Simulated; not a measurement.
# Photoelastic constants of zinc-blende BP from strained cells, and the birefringence of a stressed (001) film

A film of boron phosphide on a foreign substrate is usually under stress, and stress makes a cubic crystal birefringent. Anyone who guides light in such a film, or wants to read its stress optically, needs the photoelastic constants. They are found here from the computed permittivity of strained cells, then used for a compressed film and for a uniform change of volume. The first attempt at one of the constants contains an error, which a check exposes and which is corrected further on.

## From strain to permittivity

Let B be the inverse of the optical permittivity tensor ε∞. For small strain its change is linear:

ΔB_ij = Σ_kl p_ijkl ε_kl

The cubic symmetry of zinc blende leaves three constants. With x, y, z along the cube axes,

ΔB_xx = p₁₁ε_xx + p₁₂(ε_yy + ε_zz)

ΔB_xy = 2p₄₄ε_xy

and likewise for the other axes. The factor 2 arises because p₄₄ is defined for the engineering shear 2ε_xy.

A (001) layer has strain ε⊥ along its normal z and ε∥ along x and y. Hence

ΔB⊥ = p₁₁ε⊥ + 2p₁₂ε∥

ΔB∥ = p₁₂ε⊥ + (p₁₁ + p₁₂)ε∥

Subtracting the second from the first gives

ΔB⊥ − ΔB∥ = (p₁₁ − p₁₂)(ε⊥ − ε∥)

Two cells with opposite in-plane strain are used. In the difference between them all terms even in ε∥ cancel, so the first error of the linear law is of third order. Below, Δ before a strain or before B means this difference.

| quantity | symbol | value | unit | origin |
| --- | --- | --- | --- | --- |
| optical permittivity at rest | ε_∞ | 9.1841 | – | computed [1] |
| in-plane stress of a (001) film, tension positive | σ_c | −0.5 | GPa | chosen condition |

[1] Computed: unnamed code, plane waves and PAW, LDA, linear response at the zone centre, on cells relaxed at the same level.

The permittivities describe the electrons' response at zero frequency, with the atoms relaxed in the strained cell. Starting structures of one or more of the runs came from the Crystallography Open Database.

## The (001) cells

Rows under biaxial strain in the (001) plane: ε∞ along and across [001], and their inverses (computed: unnamed code, plane waves and PAW, LDA, linear response at the zone centre, on cells relaxed at the same level):

| ε∥ (%) | ε⊥ (%) | σ (GPa, tension +) | ε∞ along | ε∞ across | 1/ε∞ along | 1/ε∞ across |
| --- | --- | --- | --- | --- | --- | --- |
| −1.000 | 0.471 | −4.173 | 9.3325 | 9.1091 | 0.107152 | 0.109780 |
| 1.000 | −0.469 | 3.894 | 9.0481 | 9.2703 | 0.110520 | 0.107871 |

The strains, turned from per cent into fractions, differ by

Δε⊥ = (−0.469 − 0.471)/100 = −0.009400

Δε∥ = (1.000 + 1.000)/100 = 0.02000

The inverse permittivities differ by

ΔB⊥ = 0.110520 − 0.107152 = 0.00337

ΔB∥ = 0.107871 − 0.109780 = −0.00191

The subtracted equation then gives

p₁₁ − p₁₂ = (0.00337 + 0.00191)/(−0.009400 − 0.02000) = −0.180

For p₁₂ alone, the equation along the normal is used. The surface of the film is free and the normal carries no stress, so the change of B⊥ is ascribed to the in-plane strain:

p₁₂ = ΔB⊥/(2Δε∥) = 0.00337/(2 × 0.02000) = 0.0843

p₁₁ = −0.180 + 0.0843 ≈ −0.096

## The check that fails

The two constants must also reproduce the in-plane change. In round numbers,

p₁₂Δε⊥ + (p₁₁ + p₁₂)Δε∥ ≈ −0.0008 − 0.0002 = −0.0010

The cells give −0.00191, nearly twice as much. Rounding cannot account for that.

The fault lies in treating zero stress along the normal as zero strain. Because the surface is free, the layer contracts along its normal when it is stretched in the plane, and p₁₁ acts on that contraction. The term p₁₁Δε⊥ was dropped although it is about a third of ΔB⊥. With p₁₁ written as (p₁₁ − p₁₂) + p₁₂, the full equation along the normal becomes

p₁₂ = [ΔB⊥ − (p₁₁ − p₁₂)Δε⊥]/(Δε⊥ + 2Δε∥)

The product in the numerator is (−0.180) × (−0.009400) = 0.001692, so

p₁₂ = (0.00337 − 0.001692)/(−0.009400 + 0.04000) = 0.001678/0.03060 = 0.0548

p₁₁ = −0.180 + 0.0548 = −0.125

The in-plane change is now about −0.0005 − 0.0014 = −0.0019. This holds by construction, because the two constants now solve both equations; it confirms the algebra, not the linear law. The value of p₁₁ − p₁₂ was never affected, since its equation kept both strains.

## The shear constant from (111) cells

For a layer with unit normal n = (1, 1, 1)/√3 the strain tensor is

ε_ij = ε∥δ_ij + (ε⊥ − ε∥)n_i n_j

Each shear component is therefore (ε⊥ − ε∥)/3, and

ΔB_xy = 2p₄₄(ε⊥ − ε∥)/3

By symmetry all diagonal components of ΔB are equal, and so are all off-diagonal ones. Projection along and across n gives

ΔB⊥ = ΔB_xx + 2ΔB_xy

ΔB∥ = ΔB_xx − ΔB_xy

ΔB⊥ − ΔB∥ = 3ΔB_xy = 2p₄₄(ε⊥ − ε∥)

Rows under biaxial strain in the (111) plane: ε∞ along and across [111], and their inverses (computed: unnamed code, plane waves and PAW, LDA, linear response at the zone centre, on cells relaxed at the same level):

| ε∥ (%) | ε⊥ (%) | σ (GPa, tension +) | ε∞ along | ε∞ across | 1/ε∞ along | 1/ε∞ across |
| --- | --- | --- | --- | --- | --- | --- |
| −1.000 | 0.219 | −4.906 | 9.2592 | 9.1449 | 0.108001 | 0.109351 |
| 1.000 | −0.206 | 4.519 | 9.1089 | 9.2412 | 0.109783 | 0.108211 |

The difference of the strain differences is (−0.206 − 0.219) − 2.000 = −2.425 per cent. Thus

p₄₄ = 100 × [(0.109783 − 0.108001) − (0.108211 − 0.109351)]/[2 × (−2.425)] = −0.0602

An optically isotropic solid would have p₁₁ − p₁₂ = 2p₄₄. Here the two sides are about −0.18 and −0.12, so for equal strain difference a (001) layer is half as birefringent again as a (111) layer.

## Uniform change of volume

Under hydrostatic strain each axis stretches by one third of d ln V, so

dB/d ln V = (p₁₁ + 2p₁₂)/3 = (−0.125 + 2 × 0.0548)/3 = −0.00513

Expansion slightly raises the permittivity. The effect is small because p₁₁ and 2p₁₂ nearly cancel; an error of one per cent in p₁₁ alone would change the result by about eight per cent.

## Birefringence of the compressed film

The strain difference is proportional to the film stress in the linear range. Scaled from the (001) cells to σ_c = −0.5 GPa, it is

δ = ε⊥ − ε∥ = (−0.009400 − 0.02000)/(3.894 + 4.173) × (−0.5000) = 0.00182

Since B = 1/n², a small change obeys ΔB = −2Δn/n³. With n³ = ε∞^(3/2), the difference n⊥ − n∥ is

Δn = −½n³(p₁₁ − p₁₂)δ = −½ × 9.1841^(3/2) × (−0.180) × 0.00182 = 0.00456

Compression in the plane stretches the film along its normal, and light polarised along the normal sees the higher index. Light travelling along the normal sees no birefringence, because the two in-plane directions remain equivalent. The effect appears for light guided in the plane, where it amounts to one full wave of retardation in roughly 200 vacuum wavelengths.

## Comparison for hydrostatic strain

The reference comes from two cells at other volumes, computed at the same level.

Volume series either side of rest (computed: unnamed code, plane waves and PAW, LDA, linear response at the zone centre, on cells relaxed at the same level):

| V/V₀ | ε∞ |
| --- | --- |
| 0.98 | 9.1770 |
| 1.02 | 9.1936 |

Its slope is the difference of the inverse permittivities divided by the difference of ln V:

(1/9.1936 − 1/9.1770)/ln(1.02/0.98)

| quantity | this estimate | held against | unit | estimate less reference |
| --- | --- | --- | --- | --- |
| d(1/ε∞)/d ln V, against the difference of the two volumes | −0.00513 | −0.00492 (a) | – | −2.1×10⁻⁴ |

(a) Full calculation of the withheld runs, as in [1].

The estimate is more negative by 2.1×10⁻⁴, which is within the rounding of the hand calculation. The slope can be written (p₁₁ − p₁₂)/3 + p₁₂, and p₁₂ itself shifts by about 0.3 of any shift in p₁₁ − p₁₂. Half a unit in the last digit of −0.180 therefore moves the slope by about 3×10⁻⁴. The two values agree.

This agreement supports the linear law and the precision of the small differences, but only for the sum p₁₁ + 2p₁₂. It does not test p₄₄ or the combination p₁₁ − p₁₂ that sets the birefringence. Nor can it reveal the error of LDA, which both sides share. The small LDA gap makes ε∞ too large. At fixed photoelastic constants this raises Δn, which goes as ε∞^(3/2); the error in the constants themselves comes on top.

## Where the formula holds

- **Strain:** The constants come from strains of one per cent, and the film considered here is strained less. At larger strain higher-order terms count: in the full calculation, compressing every axis by two to three per cent already brings the slope of the permittivity with volume to zero.
- **Frequency:** The light must lie above the lattice vibrations and well below the strong direct absorption. BP has an indirect gap, with weak absorption setting in first. Near the gap the constants disperse strongly and can change sign, and a frequency-dependent calculation is needed.
- **Temperature:** The lattice is static. Heating changes the volume, and vibrations also shift the gap and the permittivity; the second effect is not contained in these constants.
- **Doping:** Free carriers add their own response, chiefly in the infrared. At high density it must be added to ε∞.
- **Size:** The film must be thick enough to have bulk electronic states. In layers of a few nanometres, confinement and surfaces take over.
- **Coupling to electric fields:** The constants hold at zero macroscopic field. A (001) film under equal biaxial stress develops no piezoelectric field, but an insulating (111) film can, and the linear electro-optic effect then adds to the photoelastic one.

Measured cost of this study's runs, whether or not they are used above (LDA, BP, 2 atoms, cutoff 420 eV), on shared hosts:

| run | k-mesh | hardware | runs | wall time |
| --- | --- | --- | --- | --- |
| cell relaxation | 10×10×10 | 4 threads of Arm Neoverse N1 | 1 | 3.3 s |
| cell relaxation | 12×12×12 | 4 threads of Arm Neoverse N1 | 17 | 3.5 to 11 s each |
| DFPT phonons | 12×12×12 | 4 threads of Arm Neoverse N1 | 17 | 17 to 56 s each |
| cell relaxation | 10×10×10 | 4 threads of Arm Neoverse V1 | 1 | 2.5 s |
| cell relaxation | 12×12×12 | 4 threads of Arm Neoverse V1 | 1 | 2.3 s |
| DFPT phonons and Raman tensors | 12×12×12 | 4 threads of Arm Neoverse V1 | 1 | 29 s |
| SCF | 12×12×12 | 4 threads of Arm Neoverse V1 | 9 | 0.68 to 0.74 s each |
| DFPT phonons | 12×12×12 | 4 threads of Arm Neoverse V1 | 9 | 11 s each |
